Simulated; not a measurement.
## LaCuSb2 (P4/nmm): phonon-mediated transition temperature

Wanted: λ, ω_log and Tc of LaCuSb2 (P4/nmm). The cell shown first is a relaxed one, from steps not shown here.

Program: an electronic-structure code. Level of theory: DFT PBEsol, scalar-relativistic, plane waves, PAW; PAW set soft_1. Results are calculated unless marked as measured.

## Step 1: The cell after earlier relaxation steps

Symmetry: P4/nmm, No. 129, tetragonal system. The conventional cell has a = 4.328 Å, b = 4.328 Å, c = 10.265 Å, α = 90.00°, β = 90.00°, γ = 90.00°. Nearest to La lie 8 Sb at 3.22 to 3.38 Å and 4 Cu at 3.33 Å. Nearest to Cu lie 4 Sb at 2.64 Å and 4 Cu at 3.06 Å and 4 La at 3.33 Å. Sb has 4 Sb at 3.06 Å and 4 La at 3.38 Å nearest. Nearest to Sb lie 4 Cu at 2.64 Å and 4 La at 3.22 Å. Farther neighbours are not listed.

## Step 2: Coupling and resistivity: q 2×2×1, k 6×6×2, scattering 8×8×8

The run that gives the couplings also evaluates McMillan's and Allen and Dynes's formulas and, where asked, the Eliashberg equations, over a range of μ*.

The input, input.yaml:

```yaml
crystal:
  lattice:
    - [4.3276693585, 0.0, 0.0]
    - [0.0, 4.3276693585, 0.0]
    - [0.0, 0.0, 10.2645147738]
  atoms:
    - { symbol: La, position: [0.0, 0.5, 0.7464434104] }
    - { symbol: La, position: [0.5, 0.0, 0.2535565896] }
    - { symbol: Cu, position: [0.5, 0.5, 0.5] }
    - { symbol: Cu, position: [0.0, 0.0, 0.5] }
    - { symbol: Sb, position: [0.5, 0.5, 0.0] }
    - { symbol: Sb, position: [0.0, 0.0, 0.0] }
    - { symbol: Sb, position: [0.0, 0.5, 0.3522571585] }
    - { symbol: Sb, position: [0.5, 0.0, 0.6477428415] }
kpoints:
  mp_grid: { grid: [6, 6, 2] }
hamiltonian:
  xc: pbesol
  pseudopotentials: { kind: paw, paw: { folder: soft_1 }, xc_functional: pbe }
scf:
  occupations: { method: methfessel_paxton, width: 0.2 }
output:
  eigenvalues: true
phonons:
  method: dfpt
  qmesh: [2, 2, 1]
  temperatures: { t_max: 1000, t_step: 50 }
  qpath:
    path:
      - [[0.0, 0.0, 0.0], [0.0, 0.5, 0.0], [0.5, 0.5, 0.0], [0.0, 0.0, 0.0], [0.0, 0.0, 0.5], [0.0, 0.5, 0.5], [0.5, 0.5, 0.5], [0.0, 0.0, 0.5]]
      - [[0.0, 0.5, 0.0], [0.0, 0.5, 0.5]]
      - [[0.5, 0.5, 0.0], [0.5, 0.5, 0.5]]
    npoints: 10
  electrical_resistivity:
    mesh: [8, 8, 8]
    temperatures: [20.0, 50.0, 80.0, 100.0, 150.0, 200.0, 273.0, 300.0, 400.0, 500.0, 600.0, 800.0]
  superconductivity: { mesh: [8, 8, 8] }
```

Run with:

```console
$ dft run input.yaml --threads 8 --pin off --max-ram 20480MiB --backend cpu --events-out ev --progress --plain --runs-dir out
```

Numbers of over 12 decimals in the logs are rounded to 6 here.

Output:

```text
Engine: dft, x86_64-unknown-linux-gnu
Pseudopotentials: kind: paw
Pseudopotential: La, paw, valence charge 11, recommended cutoff 420 eV (normal), soft_1/La.paw
Pseudopotential: Cu, paw, valence charge 19, recommended cutoff 420 eV (normal), soft_1/Cu.paw
Pseudopotential: Sb, paw, valence charge 15, recommended cutoff 420 eV (normal), soft_1/Sb.paw
Functional definition: PBEsol
  exchange = pbesol_x
  correlation = pbesol_c
Crystal: 8 atoms, lattice volume = 192.241 Å³
Basis set: ecut = 420 eV, 3763 PW (Γ), exchange–correlation on 60×60×144 points (8 copies of the dense FFT grid, shifted against one another)
Bands: 72, of which v1, the nominal top of the filled ones, is band 60 counted from 1 (59 counted from 0)
Symmetry: 16 space group operations
k-points: 20 of 72
Non-local potential: La, projectors of the file, l = 0: 3, l = 1: 2, l = 2: 2, l = 3: 3
Non-local potential: Cu, projectors of the file, l = 0: 3, l = 1: 2, l = 2: 3, l = 3: 1
Non-local potential: Sb, projectors of the file, l = 0: 2, l = 1: 2, l = 2: 2, l = 3: 1
PAW form: soft (Blöchl's): semilocal exchange-correlation on the pseudo side does not see the compensation charge
PAW frozen core: La, regenerated for the run's functional, and the local potential with it (the file was generated under x = pbe(κ = 0.804, μ = 0.219515), c = pbe(β = 0.066725))
PAW frozen core: Cu, regenerated for the run's functional, and the local potential with it (the file was generated under x = pbe(κ = 0.804, μ = 0.219515), c = pbe(β = 0.066725))
PAW frozen core: Sb, regenerated for the run's functional, and the local potential with it (the file was generated under x = pbe(κ = 0.804, μ = 0.219515), c = pbe(β = 0.066725))
PAW one-centre angular grid: La, 590 points (default); XC on 64 Gauss nodes
PAW one-centre angular grid: Cu, 590 points (default); XC on 64 Gauss nodes
PAW one-centre angular grid: Sb, 590 points (default); XC on 64 Gauss nodes
Initial density: superposition of atomic densities (chi_scale 0.1, normalization cell, long waves kept (reshape's long-wave potential 0.06 eV rms))
Initial wavefunctions: pseudopotential atomic-orbital guess
Functional: x = pbesol(κ = 0.804, μ = 0.123457), c = pbesol(β = 0.046)
SCF iter   1: F=—  HF=-51157.188114 eV  |F-HF|=—  |Δ(HF+E_count)|=         —  Δρ=7.75e-1  dr2=1.48e3  ethr=3.10e-3  ⟨swp⟩=5.8  Hψ=10879  notcnv=0
automatic band count: the SCF goes on with 84 bands, as 72 were too few: the levels above may hold too much charge
preconditioner: auto → Kerker (q_TF=auto, 2.522 Å⁻¹)  [metal: Δε(μ)=0.004 eV  Ē_g=7.277 eV  σ=0.200 eV  W_gap=0.02  n_scr=56 (ndim 8)  ℏωp=20.7 eV  f_vac=0.000  D(μ)=51.79/eV (n_scr^D=1106)]
SCF iter   2: F=—  HF=-51145.119857 eV  |F-HF|=—  |Δ(HF+E_count)|=    1.21e1  S|Δr|=    0.00e0  Δρ=3.58e-1  dr2=3.23e2  ethr=3.10e-3  ⟨swp⟩=3.7  Hψ=3591  notcnv=0  defer=80
SCF iter   3: F=—  HF=-51142.411488 eV  |F-HF|=—  |Δ(HF+E_count)|=    2.71e0  S|Δr|=    0.00e0  Δρ=1.71e-1  dr2=7.64e1  ethr=3.10e-3  ⟨swp⟩=2.9  Hψ=2477  notcnv=0  defer=77
SCF iter   4: F=—  HF=-51141.479971 eV  |F-HF|=—  |Δ(HF+E_count)|=   9.32e-1  S|Δr|=    0.00e0  Δρ=1.05e-1  dr2=2.87e1  ethr=3.10e-3  ⟨swp⟩=2.4  Hψ=2227  notcnv=0  defer=58
SCF iter   5: F=—  HF=-51140.833956 eV  |F-HF|=—  |Δ(HF+E_count)|=   6.46e-1  S|Δr|=    0.00e0  Δρ=7.80e-2  dr2=1.64e1  ethr=3.10e-3  ⟨swp⟩=2.0  Hψ=1832  notcnv=0  defer=58
SCF iter   6: F=—  HF=-51140.344014 eV  |F-HF|=—  |Δ(HF+E_count)|=   4.90e-1  S|Δr|=    0.00e0  Δρ=6.00e-2  dr2=1.00e1  ethr=3.10e-3  ⟨swp⟩=2.0  Hψ=2133  notcnv=0  defer=58
SCF iter   7: F=—  HF=-51139.842850 eV  |F-HF|=—  |Δ(HF+E_count)|=   5.01e-1  S|Δr|=    0.00e0  Δρ=4.25e-2  dr2=5.11e0  ethr=3.10e-3  ⟨swp⟩=2.0  Hψ=2003  notcnv=0  defer=60
SCF iter   8: F=—  HF=-51139.503520 eV  |F-HF|=—  |Δ(HF+E_count)|=   3.39e-1  S|Δr|=    0.00e0  Δρ=2.70e-2  dr2=2.12e0  ethr=3.10e-3  ⟨swp⟩=2.0  Hψ=2163  notcnv=0  defer=104
[...]
mean free path at 500 K (of a tensor a third of its trace): 6.35 nm by what each carries, 6.07 by the Fermi surface alone
  Hall coefficient in a weak field at 500 K (a third of the trace): 9.240e-11 m³/C (how far it moves between the two finest meshes is not known); by each state's relaxation time: 5.056e-11 m³/C; by a constant relaxation time: -2.669e-10 m³/C
  mean free path at 600 K (of a tensor a third of its trace): 5.21 nm by what each carries, 5.05 by the Fermi surface alone
  Hall coefficient in a weak field at 600 K (a third of the trace): 6.888e-11 m³/C (how far it moves between the two finest meshes is not known); by each state's relaxation time: 3.158e-11 m³/C; by a constant relaxation time: -2.821e-10 m³/C
  mean free path at 800 K (of a tensor a third of its trace): 3.83 nm by what each carries, 3.80 by the Fermi surface alone
  Hall coefficient in a weak field at 800 K (a third of the trace): 2.089e-11 m³/C (how far it moves between the two finest meshes is not known); by each state's relaxation time: -7.794e-12 m³/C; by a constant relaxation time: -3.008e-10 m³/C
  the resistivity times a path that all electrons share, by the Fermi surface of the deck's mesh alone (a third of the trace): 5.484e-15 Ω·m²
  not converged in the mesh (λ; λ_tr; the resistivity at 20 K by 75.67 %; the resistivity at 50 K by 57.88 %; the resistivity at 80 K by 51.08 %; the resistivity at 100 K by 49.33 %; the resistivity at 150 K by 47.45 %; the resistivity at 200 K by 47.09 %; the resistivity at 273 K by 46.82 %; the resistivity at 300 K by 46.69 %; the resistivity at 400 K by 46.12 %; the resistivity at 500 K by 45.52 %; the resistivity [...]
  vibrations of 4 cells: unjudged by the run; compare a larger repeat
  the changes of the potential over all sites missed a rigid shift's by 0.00 % (the site terms' by 0.01 %)
  at the force constants' own smearing the fine mesh and the k-points of their solves give squared frequencies that differ by 12.8 % of the larger at the most, at (-0.5, -0.5, 0)
--- Superconductivity: potentials and phonons of a 2×2×1 supercell ---
           mesh         λ    ħω_log (meV)  μ* declared at (meV)
          8×8×8    0.2633           9.546               12.088
          4×4×4    0.2694           8.545               11.502
  λ by the species' shares of the modes' patterns: La 0.0691, Cu 0.0533, Sb 0.1408
  with the Fermi level up to 22.5 meV (the hardest mode) off, states and modes as they are: density of states 0.8867 to 0.9167 /eV of one spin and cell, λ 0.2543 to 0.2641
  transition temperature on the deck's mesh (K), isotropic and anisotropic, restricted to the Fermi surface (FSR) and over the full bandwidth (FBW), and the last with the density of states resolved in a narrower window:
        μ*   McMillan   Allen–Dynes      iso. FSR      iso. FBW    aniso. FSR    aniso. FBW  narrow window
      0.08      0.041         0.041    none_found    none_found         0.171         0.171          0.171
      0.10      0.012         0.012    none_found    none_found         0.103         0.103          0.103
      0.12      0.002         0.002    none_found    none_found    none_found    none_found     none_found
      0.13      0.001         0.001    none_found    none_found    none_found    none_found     none_found
      0.14      0.000         0.000    none_found    none_found    none_found    none_found     none_found
      0.16      0.000         0.000    none_found    none_found    none_found    none_found     none_found
      0.20      0.000         0.000    none_found    none_found    none_found    none_found     none_found
  none_found: no transition down to 0.1 K
  isotope coefficients −∂ln Tc/∂ln M under μ* = 0.13, the force constants as they are, of the isotropic transitions restricted to the Fermi surface and over the full bandwidth: La - and -, Cu - and -, Sb - and -
  gaps at the Fermi level over the full bandwidth under μ* = 0.1, 0.026 K: -0.002 to 0.022 meV
  not converged in the mesh (λ): between neighbouring meshes, the two finest first, λ moves by 2.33 % and the anisotropic transition temperature over the full bandwidth at μ* = 0.13 by nothing (neither mesh has one); converged means that the two finest part by at most 2.00 % and 5.00 %
  vibrations of 4 cells: unjudged by the run; compare a larger repeat
  the changes of the potential over all sites missed a rigid shift's by 0.00 % (the site terms' by 0.01 %)
  at the force constants' own smearing the fine mesh and the k-points of their solves give squared frequencies that differ by 12.8 % of the larger at the most, at (-0.5, -0.5, 0)
[key lines of the parts left out:]
SCF converged after 21 iterations
Free energy (F): -51139.205011 eV
Fermi energy:    12.744981 eV
```

The job ended after 23 min (8 threads of AMD EPYC 7B13 (Zen 3), shared host; peak memory 14 GiB; 2.9 h of CPU time).

The column dr2 measures how far the density is from self-consistency, as an energy; F and HF (Harris–Foulkes) agree once it is small.

This step gave:

```yaml
volume_per_atom: 24.03 Å³/atom
metallic_on_mesh: yes
gap_on_the_k_mesh: 0 eV
zero_point_energy: 0.1698 eV/cell
share_of_imaginary_modes_in_the_plain_interpolation_between_solved_wavevectors: 0
highest_frequency_solved_or_plainly_interpolated: 180.9 cm⁻¹
debye_temperature_second_moment: 224 K
resistivity_at_300_k: 64.15 μΩ cm, mean of the axes
coupling_constant_lambda: 0.2633
density_of_states_at_the_fermi_level: 0.9115 states/eV a spin and cell
log_mean_phonon_energy_omega_log: 9.546 meV
transport_coupling_constant_lambda_tr: 0.3742, 0.3742, 0.2913 (xx, yy, zz)
drude_plasma_energy: 4.637, 4.637, 1.461 eV (xx, yy, zz)
resistivity_times_mean_free_path: 21.6, 21.6, 121.3 × 10⁻¹⁶ Ω m² (xx, yy, zz)
second_moment_phonon_energy_omega: 12.09 meV
```

An empty cell: under 1 mK by a formula, or no transition down to the floor of the Eliashberg search. Transition temperatures:

```
  μ*  McMillan Tc (K)  Allen–Dynes Tc (K)  anisotropic Fermi-surface Tc (K)  anisotropic full bandwidth Tc (K)  anisotropic narrow window Tc (K)
0.08            0.041              0.0414                             0.171                              0.171                             0.171
 0.1           0.0121              0.0122                             0.103                              0.103                             0.103
0.12          0.00225             0.00226                                 -                                  -                                 -
0.13                -                   -                                 -                                  -                                 -
0.14                -                   -                                 -                                  -                                 -
0.16                -                   -                                 -                                  -                                 -
 0.2                -                   -                                 -                                  -                                 -
```

The Eliashberg function α²F has structure finer than the step of the table below, so its rows give means over 0.5 meV, whole bins alone (the curve runs from 0.088 to 22.4 meV). Peaks (meV: height): α²F 12.03: 0.174, 12.73: 0.232, 14.31: 0.171, 15.02: 0.231, 15.72: 0.297, 16.25: 0.205, 18.71: 0.0789; α²F tr 3.78: 0.0789, 12.03: 0.366, 12.73: 0.411, 14.31: 0.223, 15.19: 0.347, 15.72: 0.496, 20.82: 0.0607.

Table of Eliashberg function α²F by phonon energy; means over each step:

```
phonon energy (meV)      α²F   α²F tr
                0.5        0        0
                1.0   3.9e-5   1.1e-5
                1.5   2.5e-4   2.1e-4
                2.0  0.00111   8.1e-4
                2.5  0.00391  0.00290
                3.0   0.0124   0.0120
                3.5   0.0613   0.0669
                4.0   0.0606   0.0662
                4.5   0.0361   0.0391
                5.0   0.0365   0.0385
                5.5   0.0450   0.0466
                6.0   0.0419   0.0410
                6.5   0.0285   0.0243
                7.0   0.0210   0.0163
                7.5   0.0234   0.0184
                8.0   0.0361   0.0329
                8.5   0.0474   0.0453
                9.0   0.0516   0.0560
                9.5   0.0506   0.0644
               10.0   0.0456   0.0570
               10.5   0.0490   0.0646
               11.0   0.0579   0.0928
               11.5    0.115    0.240
               12.0    0.162    0.343
               12.5    0.172    0.331
               13.0    0.141    0.235
               13.5    0.110    0.149
               14.0    0.124    0.169
               14.5    0.138    0.183
               15.0    0.206    0.304
               15.5    0.204    0.321
               16.0    0.195    0.274
               16.5    0.152    0.193
               17.0    0.107    0.133
               17.5   0.0231   0.0286
               18.0  0.00733  0.00363
               18.5   0.0574   0.0341
               19.0   0.0495   0.0320
               19.5   0.0269   0.0227
               20.0   0.0377   0.0299
               20.5   0.0413   0.0416
               21.0   0.0451   0.0440
               21.5   0.0373   0.0298
               22.0   0.0389   0.0301
```

The Eliashberg function α²F has structure finer than the step of the table below, so its rows give means over 1 meV, whole bins alone (the curve runs from 0.088 to 22.4 meV). Peaks (meV: height): α²F 12.7: 0.232, 15.0: 0.231, 15.7: 0.297, 16.2: 0.205; La 14.3: 0.076, 15.0: 0.112, 15.7: 0.114, 16.2: 0.0842; Cu 14.3: 0.0364, 15.0: 0.0492, 16.2: 0.0416, 19.9: 0.0276; Sb 11.9: 0.117, 12.7: 0.157, 14.3: 0.0584, 15.7: 0.154.

Eliashberg function α²F against phonon energy; means over each step:

```
phonon energy (meV)      α²F       La       Cu      Sb
                  1   5.5e-5   9.5e-6   3.5e-7  2.7e-5
                  2  0.00141   4.2e-4   2.4e-4  7.7e-4
                  3   0.0207  0.00299  0.00637  0.0114
                  4   0.0576  0.00672   0.0188  0.0321
                  5   0.0375  0.00617   0.0118  0.0195
                  6   0.0404  0.00807   0.0116  0.0207
                  7   0.0222  0.00441  0.00630  0.0114
                  8   0.0360  0.00412  0.00665  0.0252
                  9   0.0509  0.00748  0.00922  0.0342
                 10   0.0474   0.0102  0.00833  0.0289
                 11   0.0644   0.0142  0.00904  0.0411
                 12    0.152   0.0340   0.0126   0.106
                 13    0.146   0.0446   0.0177  0.0840
                 14    0.128   0.0622   0.0206  0.0447
                 15    0.180   0.0857   0.0342  0.0602
                 16    0.198   0.0811   0.0274  0.0893
                 17   0.0956   0.0395   0.0112  0.0449
                 18   0.0161  0.00298  0.00176  0.0114
                 19   0.0484  0.00796  0.00874  0.0318
                 20   0.0337  0.00167   0.0176  0.0144
                 21   0.0426  0.00369   0.0141  0.0247
```

Anisotropic full-bandwidth solution, weighted at the Fermi level. Gaps:

```
mu*   T (K)  mean gap (meV)  5 % (meV)  95 % (meV)  mean Z
0.1  0.0258         0.00946   -9.77e-4      0.0212    1.26
0.1  0.0516         0.00873   -9.45e-4      0.0198    1.26
0.1  0.0773         0.00682   -7.73e-4      0.0157    1.26
0.1  0.0928         0.00453   -5.26e-4      0.0105    1.26
```

Table of share of the Fermi-level states by lambda of a state:

```
lambda of a state  share of the Fermi-level states
            0.116                           0.0032
            0.134                            0.161
            0.152                           0.0267
            0.170                                0
            0.188                           0.0129
            0.206                           0.0063
            0.224                           0.0262
            0.242                            0.209
            0.260                           0.0713
            0.278                           0.0311
            0.296                            0.122
            0.314                           0.0402
            0.332                            0.111
            0.350                           0.0729
            0.368                           0.0236
            0.386                           0.0824
            0.404                           1.0e-4
            0.422                                0
            0.441                                0
            0.459                                0
            0.477                                0
            0.495                           1.0e-4
            0.513                                0
            0.531                           1.0e-4
```

## Step 3: Results

* meshes: q 2×2×1, k 6×6×2, scattering 8×8×8
* coupling constant λ: 0.263
* log mean phonon energy ħω_log: 9.55 meV
* Allen–Dynes Tc at μ* = 0.1: 0.0122 K
* anisotropic Eliashberg Tc at μ* = 0.1: 0.103 K

What this shows: In the last run (PBEsol, q 2×2×1, k 6×6×2, scattering 8×8×8), with λ = 0.26 and ħω_log = 9.55 meV, Tc at μ* = 0.13 is under 1 mK by the formulas. Measured: transition temperature: 0.82 K (resistive midpoint, x = 0.97; electrical resistivity; flux-grown single crystal, Cu occupancy 0.97; “Electronic and magnetic properties of LaCuxSb2 tuned by Cu occupancy”, 2024, arxiv:2410.14909). At μ* = 0.13 the calculation finds no transition over 1 mK; λ may be underestimated on these meshes, μ* may be smaller, or the pairing may not be by phonons alone. In that run Allen and Dynes's formula gives no transition above 0.05 K at μ* = 0.10 or more. By the run's own test λ is not converged in the fine mesh: it moves by 2 % between the two finest. The run's transport test calls it not converged in the mesh; ρ(300 K) moves by 47 % in the component that moves most. These meshes are coarse. The q mesh has one point along an axis, so branches along it are rough.  μ* is a typed number, phonons are harmonic, and spin fluctuations are left out; at μ* = 0.13 McMillan's formula turns 1 % in λ into about 23 % in Tc.

[Logs are printed without paths, hosts, clocks, repeated set-up lines and the standing remarks that a program may print on its own settings, such as how far it seeks lower states.]

[Hosts, paths, dates, database ids (printed as entryN), source tags and the programs' standing remarks are cut or masked in the printed files.]
